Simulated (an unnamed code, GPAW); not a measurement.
# Optical response of a layer of TiS (model structure), part 2 of 2

Aim: how much light one layer of TiS (model structure) absorbs, and at which energies. The structure is a model built here, which may or may not match a known phase. The cell is first relaxed with the unnamed code.

GPAW 26.7.0; DFT, PBE, plane-wave PAW (GPAW data sets), scalar-relativistic, RPA, optical limit.

So far: The structure; Relaxation.

## Step 3: Ground state

First the ground state: is it a metal or has it a gap?

This step: DFT, PBE, plane-wave PAW (GPAW data sets), scalar-relativistic, ground state (GPAW 26.7.0).

The cell differs from the one that the last finished run ended in (c 30.104 → 18.925 Å).

Input file gs.py:

```python
from ase import Atoms
from ase.dft.bandgap import bandgap
from gpaw import GPAW, PW, FermiDirac

atoms = Atoms(['Ti', 'Ti', 'S', 'S'],
              cell=[[3.308465742122, 0.000000000000, 0.000000000000],
                    [0.000000000000, 3.308465742122, 0.000000000000],
                    [0.000000000000, 0.000000000000, 18.925440000000]],
              scaled_positions=[[0.049548481100, 0.000000000000, 0.544620009600],
                                [0.549548481100, 0.500000000000, 0.455379990400],
                                [0.049548481100, 0.000000000000, 0.412625172300],
                                [0.549548481100, 0.500000000000, 0.587374827700]],
              pbc=[True, True, False])
atoms.calc = GPAW(mode=PW(450), xc='PBE', kpts={'size': (7, 7, 1), 'gamma': True},
                  occupations=FermiDirac(0.05), maxiter=150, txt='gs.txt')
print('energy (eV)', atoms.get_potential_energy())
print('Fermi level (eV)', atoms.calc.get_fermi_level())
print('valence electrons', atoms.calc.get_number_of_electrons())
print('gap (eV)', bandgap(atoms.calc, output=None)[0])
print('direct gap (eV)', bandgap(atoms.calc, direct=True, output=None)[0])
atoms.calc.write('gs.gpw')
```

Started as:

```sh
$ OMP_NUM_THREADS=1 python gs.py
```

Numbers of over 12 decimals in the logs are rounded to 6 here.

What it wrote:

```text
__  _  _
 | _ |_)|_||  |
 |__||  | ||/\| - 26.7.0

Versions:
  Python: 3.12.14
  ASE:    3.29.0
  Numpy:  2.5.5
  Scipy:  1.18.1
  Libxc:  7.0.0

Input parameters:
  mode=PW(ecut=450.000000),
  kpts=MonkhorstPack(size=(7, 7, 1), gamma=True),
  maxiter=150,
  occupations=Occupations(name='fermi-dirac', width=0.05, fixmagmom=False),
  xc=XC(name='PBE')

Diagonalizing LCAO Hamiltonian
Converting LCAO to pw mode
   .-------.
  /|       |
 * |       |
 | |       |
 | |       |
 | |       |
 | |       |
 | |       |
 | |       |
 | |       |
 | |  S    |
 | |       |
 Ti|       |
 | |       |
 | |  Ti   |
 | |       |
 S |       |
 | |       |
 | |       |
 | |       |
 | |       |
 | |       |
 | |       |
 | .-------.
 |/       /
 *-------*

Atoms  # Å, Bohr magnetons
|   | symbol |        x |        y |         z |    initial magnetic moments |
| 0 |     Ti | 0.163929 | 0.000000 | 10.307173 | ( 0.0000,  0.0000,  0.0000) |
| 1 |     Ti | 1.818162 | 1.654233 |  8.618267 | ( 0.0000,  0.0000,  0.0000) |
| 2 |      S | 0.163929 | 0.000000 |  7.809113 | ( 0.0000,  0.0000,  0.0000) |
| 3 |      S | 1.818162 | 1.654233 | 11.116327 | ( 0.0000,  0.0000,  0.0000) |

Unit cell  # Å
| periodic |        x |        y |         z |   lengths |    angles |
|      yes | 3.308466 | 0.000000 |  0.000000 |  3.308466 | 90.000000 |
|      yes | 0.000000 | 3.308466 |  0.000000 |  3.308466 | 90.000000 |
|       no | 0.000000 | 0.000000 | 18.925440 | 18.925440 | 90.000000 |

Number of symmetries: 2
Symmetry operations  # r_c * U_cc + t_c -> r_c
|   | kind |            matrix            |
| 0 |  E   |  1, 0, 0,  0, 1, 0,  0, 0, 1 |
| 1 |  σ   |  1, 0, 0,  0,-1, 0,  0, 0, 1 |

BZ-sampling:
  Number of BZ points: 49
  Number of IBZ points: 16

  Monkhorst-Pack size: [7, 7, 1]
  Monkhorst-Pack shift: [0, 0, 0]

K-points  # in reciprocal-cell coordinates
|     |                                coordinates |     weight |
|   0 | (  0.00000000,   0.00000000,   0.00000000) | 0.02040816 |
|   1 | (  0.00000000,   0.14285714,   0.00000000) | 0.04081633 |
|   2 | (  0.00000000,   0.28571429,   0.00000000) | 0.04081633 |
|   3 | (  0.00000000,   0.42857143,   0.00000000) | 0.04081633 |
|   4 | (  0.14285714,   0.00000000,   0.00000000) | 0.04081633 |
|   5 | (  0.14285714,   0.14285714,   0.00000000) | 0.08163265 |
|   6 | (  0.14285714,   0.28571429,   0.00000000) | 0.08163265 |
|   7 | (  0.14285714,   0.42857143,   0.00000000) | 0.08163265 |
|   8 | (  0.28571429,   0.00000000,   0.00000000) | 0.04081633 |
|   9 | (  0.28571429,   0.14285714,   0.00000000) | 0.08163265 |
| ... |                                            |            |
|  15 | (  0.42857143,   0.42857143,   0.00000000) | 0.08163265 |

Plane wave coefficients: 4512
Cutoff: 450.000000 eV

Spin-components: 1 (collinear spins)
Bands:           26
Projectors:      22
Spin-degeneracy: 2
Datatype:        complex128

Parallelization:
  kpt:    1
  domain: 1
  band:   1

Density:
  Valence electrons: 36.0
  Components: 1
  Grid points: [18 18 96]
  Charge: 0.0  # |e|

Potential:
  Grid points: [18 18 96]

species:
  Ti:
    name:    Titanium
    id:
    Z:       22.0
    valence: 12
    core:    10
    charge:  0.0  # [|e|]
    compensation charges:
      type: gauss
      rc: 0.38  # [Å]
      lmax: 2
    cutoffs:
      filter: 2.23  # [Å]
      core: 1.02  # [Å]
    projectors
    | kind |    occ | energy [eV] | rcut [Å] |
    |   3s |  2.000 |     -62.623 |    1.270 |
    |   4s |  2.000 |      -4.466 |    1.270 |
    |   3p |  6.000 |     -38.862 |    1.058 |
    |   4p |  0.000 |      -1.466 |    1.058 |
    |   3d |  2.000 |      -4.258 |    1.058 |
    |    d |        |      22.953 |    1.058 |

    Using partial waves for Ti as LCAO basis

  S:
    name:    Sulfur
    id:
    Z:       16.0
    valence: 6
    core:    10
    charge:  0.0  # [|e|]
    compensation charges:
      type: gauss
      rc: 0.24  # [Å]
      lmax: 2
    cutoffs:
      filter: 1.77  # [Å]
      core: 1.66  # [Å]
    projectors
    | kind |    occ | energy [eV] | rcut [Å] |
    |   3s |  2.000 |     -17.254 |    0.974 |
    |   3p |  4.000 |      -7.008 |    0.979 |
    |    s |        |       9.957 |    0.974 |
    |    p |        |      20.203 |    0.979 |
    |    d |        |       0.000 |    0.900 |

    Using partial waves for S as LCAO basis

Reference energy: -68163.268358  # eV

eigensolver:
  PPCG
  Converge bands: occupied
  niter=2

density mixing:
  MSR1-Mixer
  Pratt-step length: 0.05
  Maximum mixing coefficient: 0.75
  Old densities: 10
  SVD Regularization: 0.005
  Good broyden scale: 1.0
  Trust region scale: 1.0
  Backstep threshold: 4.0
  History deletion threshold: 6.0
  Fourier metric: weight=20.0, sigma=0.015

occupation numbers:
  Fermi-Dirac:
    width: 0.0500  # eV

poisson solver:
  ecut: 3600.000000  # eV

xc functional:
  name: PBE with 2 nearest neighbor stencil

convergence criteria:
- Maximum [total energy] change in last 3 cyles: 0.0005 eV / valence electron
- Maximum integral of absolute [dens]ity change: 0.0001 electrons / valence electron
- Maximum integral of absolute [eigenst]ate change: 4e-08 eV^2 / valence electron
maximum number of iterations: 150

SCF iterations
|iter     |      energy | eigst |  dens |
|iter:   1||  -27.523080 | +0.36 |       |
|iter:   2||  -27.357806 | -1.43 | -1.21 |
|iter:   3||  -26.879710 | -0.62 | -1.25 |
|iter:   4||  -26.734094 | -1.17 | -1.51 |
|iter:   5||  -26.693191 | -1.91 | -1.77 |
|iter:   6||  -26.700049 | -2.87 | -2.02 |
|iter:   7||  -26.699689c| -3.85 | -2.77 |
|iter:   8||  -26.699732c| -4.39 | -3.27 |
|iter:   9||  -26.699735c| -5.12 | -4.01c|
|iter:  10||  -26.699736c| -5.50 | -4.57c|
|iter:  11||  -26.699737c| -6.01 | -5.08c|
|iter:  12||  -26.699737c| -6.39 | -4.68c|
|iter:  13||  -26.699737c| -6.79 | -5.49c|
|iter:  14||  -26.699737c| -7.22 | -5.59c|
|iter:  15||  -26.699737c| -7.51c| -6.20c|

Converged in 15 steps
Energy contributions relative to reference atoms: (reference = -68163.268358)

Energy contributions:
  Kinetic:          28.190380
  Coulomb:         -27.287573
  Zero:             -0.054184
  External:          0.000000
  Xc:              -27.538048
  Entropy:          -0.020624
  Spinorbit:         0.000000
  ----------------------------
  Free energy:     -26.710048
  Extrapolated:    -26.699737

dipole moment: (-16.435201, -21.091989, 0.000005)  # |e|*Ang

Fermi level: 0.276
Eigenvalues  # (at kpt = [0.000, 0.000, 0.000])
| band index |      eig [eV] | occ [0-2] |
|          0 |       -57.175 |     2.000 |
|        ... |               |           |
|         11 |        -4.962 |     2.000 |
|         12 |        -2.809 |     2.000 |
|         13 |        -2.809 |     2.000 |
|         14 |        -2.449 |     2.000 |
|         15 |        -2.375 |     2.000 |
|         16 |        -2.375 |     2.000 |
|         17 |        -0.410 |     2.000 |
|         18 |         0.218 |     1.520 |
|         19 |         0.313 |     0.643 |
|         20 |         0.313 |     0.643 |
|         21 |         1.469 |     0.000 |
|         22 |         1.502 |     0.000 |
|         23 |         2.627 |     0.000 |
|         24 |         3.386 |     0.000 |
|         25 |         3.386 |     0.000 |

No gap
No difference between direct/indirect transitions
vacuum-level: 4.168  # V

--- standard output ---
energy (eV) -26.699737
Fermi level (eV) 0.276036
valence electrons 36.0
gap (eV) 0.0
direct gap (eV) 0.0
```

Numbers from this step:

- energy: -26.70 eV
- Fermi energy: 0.2760 eV
- electrons: 36

There are states at the Fermi level within the smearing, so the occupations stay smeared and the carriers get a Drude term.

## Step 4: Bands for the response

The response needs many more empty bands than the density does.

This step: DFT, PBE, plane-wave PAW (GPAW data sets), scalar-relativistic, bands at fixed density (GPAW 26.7.0).

Input file nscf.py:

```python
from ase.dft.bandgap import bandgap
from gpaw import GPAW, FermiDirac

calc = GPAW('gs.gpw').fixed_density(kpts={'size': (20, 20, 1), 'gamma': True}, nbands=64, convergence={'bands': 58},
                                    occupations=FermiDirac(0.05), txt='nscf.txt')
print('gap (eV)', bandgap(calc, output=None)[0])
print('direct gap (eV)', bandgap(calc, direct=True, output=None)[0])
print('top band over the Fermi level (eV)', min(calc.get_eigenvalues(kpt=k)[57] for k in range(len(calc.get_ibz_k_points()))) - calc.get_fermi_level())
calc.write('full.gpw', mode='all')
```

Started as:

```sh
$ OMP_NUM_THREADS=1 python nscf.py
```

What it wrote:

```text
Diagonalizing LCAO Hamiltonian
Converting LCAO to pw mode
convergence criteria:
- Maximum integral of absolute [eigenst]ate change: 4e-08 eV^2 / valence electron
maximum number of iterations: 150

SCF iterations
|iter     |      energy | eigst |  dens |
|iter:   1||             | +3.20 |       |
|iter:   2||             | +1.96 |       |
|iter:   3||             | +0.96 |       |
|iter:   4||             | -0.22 |       |
|iter:   5||             | -1.16 |       |
|iter:   6||             | -2.16 |       |
|iter:   7||             | -2.91 |       |
|iter:   8||             | -3.75 |       |
|iter:   9||             | -4.41 |       |
|iter:  10||             | -5.19 |       |
|iter:  11||             | -5.84 |       |
|iter:  12||             | -6.54 |       |
|iter:  13||             | -7.12 |       |
|iter:  14||             | -7.53c|       |
SCF steps: 14
  __  _  _
 | _ |_)|_||  |
 |__||  | ||/\| - 26.7.0

Versions:
  Python: 3.12.14
  ASE:    3.29.0
  Numpy:  2.5.5
  Scipy:  1.18.1
  Libxc:  7.0.0

Input parameters:
  mode=PW(ecut=450.000000),
  convergence={'bands': 58},
  gpts=array([18, 18, 96]),
  kpts=MonkhorstPack(size=(20, 20, 1), gamma=True),
  maxiter=150,
  nbands=64,
  occupations=Occupations(name='fermi-dirac', width=0.05, fixmagmom=False),
  parallel={},
  xc=XC(name='PBE')

--- standard output ---
gap (eV) 0.0
direct gap (eV) 0.0
top band over the Fermi level (eV) 15.221687
```

## Step 5: Dielectric function, RPA

Local fields let the induced charge screen the field inside the cell, which as a rule lowers ε, most along directions where the density is uneven.

This step: DFT, PBE, plane-wave PAW (GPAW data sets), scalar-relativistic, RPA, optical limit (GPAW 26.7.0).

Input file df.py:

```python
from gpaw.response.df import DielectricFunction

df = DielectricFunction('full.gpw', frequencies={'type': 'nonlinear', 'domega0': 0.03, 'omega2': 8},
                        ecut=50,
                        eta=0.15,
                        nbands=58,
                        truncation='2D',
                        rate=0.03,
                        txt='df.txt')
for direction in ['x', 'y', 'z']:
    df.get_polarizability(xc='RPA', direction=direction, filename=f'df_{direction}.csv')
```

Started as:

```sh
$ OMP_NUM_THREADS=1 python df.py
```

What it wrote:

```text
Using integrator: PointIntegrator
NonLinearFrequencyDescriptor(from 0.000 to 76.487 eV, 515 points)
Nonperiodic BCs:  [False False  True]
Using integrator: PointIntegrator
NonLinearFrequencyDescriptor(from 0.000 to 76.487 eV, 515 points)
Nonperiodic BCs:  [False False  True]
Using integrator: PointIntegrator

Calculating chi0 body with:
    Ground state adapter containing:
    Number of spins: 1
    Number of kpoints: 400
    Number of irreducible kpoints: 121
    Number of completely occupied states: 16
    Number of partially occupied states: 21

    Linear response parametrization:
    q_c: [0.0, 0.0, 0.0]
    Number of frequency points: 515
    Planewave cutoff: 50.0
    Number of bands: 58
    Number of planewaves: 157
    Broadening (eta): 0.15

Integrating chi0 body.

Symmetries of q_c:
    Direct symmetries (Uq -> q): 2
    Indirect symmetries (TUq -> q): 2
In total 4 allowed symmetries.

121 groups of equivalent kpoints. 69.75% reduction.

Integral kind: spectral function

Calculating chi0 optical extensions with:
    Ground state adapter containing:
    Number of spins: 1
    Number of kpoints: 400
    Number of irreducible kpoints: 121
    Number of completely occupied states: 16
    Number of partially occupied states: 21

    Linear response parametrization:
    Number of frequency points: 515
    Planewave cutoff: 50.0
    Number of bands: 58
    Number of planewaves: 157
    Broadening (eta): 0.15
Integrating chi0 head and wings.

Symmetries of q_c:
    Direct symmetries (Uq -> q): 2
    Indirect symmetries (TUq -> q): 2
In total 4 allowed symmetries.

121 groups of equivalent kpoints. 69.75% reduction.

Integral kind: spectral function wings

Calculating drude chi0 with:
    Number of frequency points:515
    Plasma frequency decay rate: 0.03 eV

    Ground state adapter containing:
    Number of spins: 1
    Number of kpoints: 400
    Number of irreducible kpoints: 121
    Number of completely occupied states: 16
    Number of partially occupied states: 21

Symmetries of q_c:
    Direct symmetries (Uq -> q): 2
    Indirect symmetries (TUq -> q): 2
In total 4 allowed symmetries.

121 groups of equivalent kpoints. 69.75% reduction.

Integral kind: intraband
Plasma frequency:
[[2.92-0.j 0.  +0.j 0.  -0.j]
 [0.  +0.j 2.92-0.j 0.  +0.j]
 [0.  -0.j 0.  +0.j 0.  +0.j]]
```

Read-outs, printed or worked out from the files:

| Quantity | Value |
| --- | --- |
| strongest absorbance peak | 5.620 eV |
| peak absorbance | 14.44 % |

Some rows of df_x.csv (energy; Re and Im without local fields; Re and Im with them):

```text
0.000000, 14310.240796, -0.000000, 14309.852081, -0.000000
0.460735, -53.890516, 13.893565, -54.264361, 13.903584
0.943989, -5.760171, 5.581026, -6.228300, 5.442446
1.451455, -1.922067, 10.756649, -1.953567, 10.213435
1.984998, -3.778827, 4.471060, -3.807035, 4.541346
2.546682, -0.584562, 2.136361, -0.821191, 2.195750
3.138794, 1.190821, 2.496992, 0.816387, 2.450255
3.763875, 1.257785, 3.061067, 0.780438, 2.819478
4.424758, 1.895340, 3.211054, 1.576357, 2.787531
5.124608, 1.266155, 4.030254, 1.338812, 3.457536
5.866977, -0.708967, 4.149366, -0.566689, 4.119241
6.655862, -0.517754, 2.732580, -0.614550, 2.605559
7.495775, -1.008493, 1.963685, -1.021783, 1.903171
8.391833, -0.551947, 2.200311, -0.600261, 2.109633
9.349861, -0.434910, 1.675675, -0.741743, 1.530987
10.376517, -0.488559, 2.080347, -0.713799, 1.482164
11.479449, -1.215403, 1.689741, -0.970463, 1.283564
12.667487, -1.238974, 1.174757, -0.859080, 0.947479
13.950874, -1.159929, 0.808539, -0.819173, 0.734491
```

The absorbance of the free sheet, E ∥ x or y has structure finer than the step of the table below, so its rows give means over 0.5 eV, whole bins alone (the curve runs from 0.305 to 15.1 eV). Peaks (eV: height): 1.49: 8.67, 5.61: 14.4, 6.99: 11.4, 8.45: 10.2.

Table of absorbance of the free sheet, E ∥ x or y by photon energy; means over each step:

photon energy (eV), absorbance of the free sheet, E ∥ x or y (%) and a bar from the least value:
```
      1.0        3.7 
      1.5        7.9 #############
      2.0        5.5 ######
      2.5        3.6 
      3.0        4.3 ##
      3.5        5.9 #######
      4.0        6.1 ########
      4.5        7.8 #############
      5.0        9.7 ###################
      5.5       13.2 ##############################
      6.0       12.7 #############################
      6.5       10.2 #####################
      7.0       10.8 ######################
      7.5        8.4 ###############
      8.0        8.6 ################
      8.5        9.8 ###################
      9.0        8.6 ################
      9.5        8.3 ###############
     10.0        8.9 #################
     10.5        9.1 #################
     11.0        9.1 #################
     11.5        8.2 ##############
     12.0        7.4 ############
     12.5        7.2 ###########
     13.0        6.7 ##########
     13.5        6.2 ########
     14.0        5.9 #######
     14.5        5.5 ######
```

The Im polarisability per area has structure finer than the step of the table below, so its rows give means over 0.5 eV, whole bins alone (the curve runs from 0.305 to 15.1 eV). Peaks (eV: height): E ∥ x or y 1.45: 10.2, 5.61: 4.76; E ∥ z 10.31: 0.198, 12.18: 0.212, 13.43: 0.202.

The Im polarisability per area by photon energy; means over each step:

| photon energy (eV) | E ∥ x or y (Å) | E ∥ z (Å) |
| --- | --- | --- |
| 1.0 | 5.94 | 0.00280 |
| 1.5 | 9.05 | 0.00354 |
| 2.0 | 4.70 | 0.00625 |
| 2.5 | 2.35 | 0.00788 |
| 3.0 | 2.35 | 0.00682 |
| 3.5 | 2.80 | 0.00693 |
| 4.0 | 2.57 | 0.00652 |
| 4.5 | 2.95 | 0.00744 |
| 5.0 | 3.39 | 0.0130 |
| 5.5 | 4.36 | 0.0195 |
| 6.0 | 3.85 | 0.0215 |
| 6.5 | 2.77 | 0.0257 |
| 7.0 | 2.72 | 0.0409 |
| 7.5 | 1.93 | 0.0487 |
| 8.0 | 1.84 | 0.0636 |
| 8.5 | 2.01 | 0.0903 |
| 9.0 | 1.65 | 0.107 |
| 9.5 | 1.50 | 0.147 |
| 10.0 | 1.53 | 0.167 |
| 10.5 | 1.51 | 0.175 |
| 11.0 | 1.44 | 0.154 |
| 11.5 | 1.23 | 0.167 |
| 12.0 | 1.04 | 0.197 |
| 12.5 | 0.981 | 0.199 |
| 13.0 | 0.870 | 0.174 |
| 13.5 | 0.769 | 0.193 |
| 14.0 | 0.708 | 0.175 |
| 14.5 | 0.627 | 0.170 |

Re polarisability per area against photon energy:

| photon energy (eV) | E ∥ x or y (Å) | E ∥ z (Å) |
| --- | --- | --- |
| 0.5 | -45.6 | 0.380 |
| 1.0 | -4.70 | 0.381 |
| 1.5 | -2.74 | 0.383 |
| 2.0 | -3.72 | 0.386 |
| 2.5 | -1.04 | 0.385 |
| 3.0 | 0.565 | 0.388 |
| 3.5 | 0.959 | 0.393 |
| 4.0 | 0.817 | 0.397 |
| 4.5 | 1.59 | 0.408 |
| 5.0 | 1.24 | 0.417 |
| 5.5 | 0.959 | 0.424 |
| 6.0 | -0.849 | 0.429 |
| 6.5 | -0.927 | 0.446 |
| 7.0 | -1.03 | 0.456 |
| 7.5 | -1.02 | 0.468 |
| 8.0 | -0.554 | 0.479 |
| 8.5 | -0.776 | 0.496 |
| 9.0 | -0.824 | 0.501 |
| 9.5 | -0.723 | 0.495 |
| 10.0 | -0.592 | 0.487 |
| 10.5 | -0.685 | 0.436 |
| 11.0 | -0.929 | 0.458 |
| 11.5 | -0.980 | 0.466 |
| 12.0 | -0.887 | 0.477 |
| 12.5 | -0.864 | 0.445 |
| 13.0 | -0.907 | 0.453 |
| 13.5 | -0.775 | 0.457 |
| 14.0 | -0.821 | 0.468 |
| 14.5 | -0.737 | 0.518 |
| 15.0 | -0.707 | 0.562 |

## Step 6: Results

```json
{
 "strongest absorbance peak": "5.62 eV",
 "peak absorbance": "14.4 %"
}
```

At this level (PBE, RPA) the TiS sheet is metallic or nearly so and absorbs 4.0 % of green light at normal incidence. In the base run the highest peak of the absorbance, the carriers’ rise at the lowest energies apart, is 14.4 % of normally incident light, at 5.62 eV (E ∥ x, up to 15 eV). The carriers' damping of 0.03 eV is typed, not computed; it shapes the response at the lowest energies. The run has no spin polarisation; magnetic order or correlation, untested here, could change the spectrum. The sum runs over mesh points, so small or evenly spaced maxima can still be ripples of the mesh. The curves end at 15 eV, about where the summed bands run out. GPAW gives the polarisability directly, with the Coulomb interaction cut off across the sheet. In this version of GPAW the matrix elements of the optical limit are incomplete, which can lower ε − 1 by up to a tenth where first-row anions or d states rule, and shift it by more in d metals. GPAW's carrier term has the form −ωp²/(ω + i·rate)², which damps like twice the rate and fails at low energy, so the curves leave the lowest energies out.

[Machine, clock and banner lines and Python warnings are left out of the logs.]

[Logs are printed without paths, hosts, clocks, repeated set-up lines and the standing remarks that a program may print on its own settings, such as how far it seeks lower states.]

[Hosts, paths, dates, database ids (printed as entryN), source tags and the programs' standing remarks are cut or masked in the printed files.]
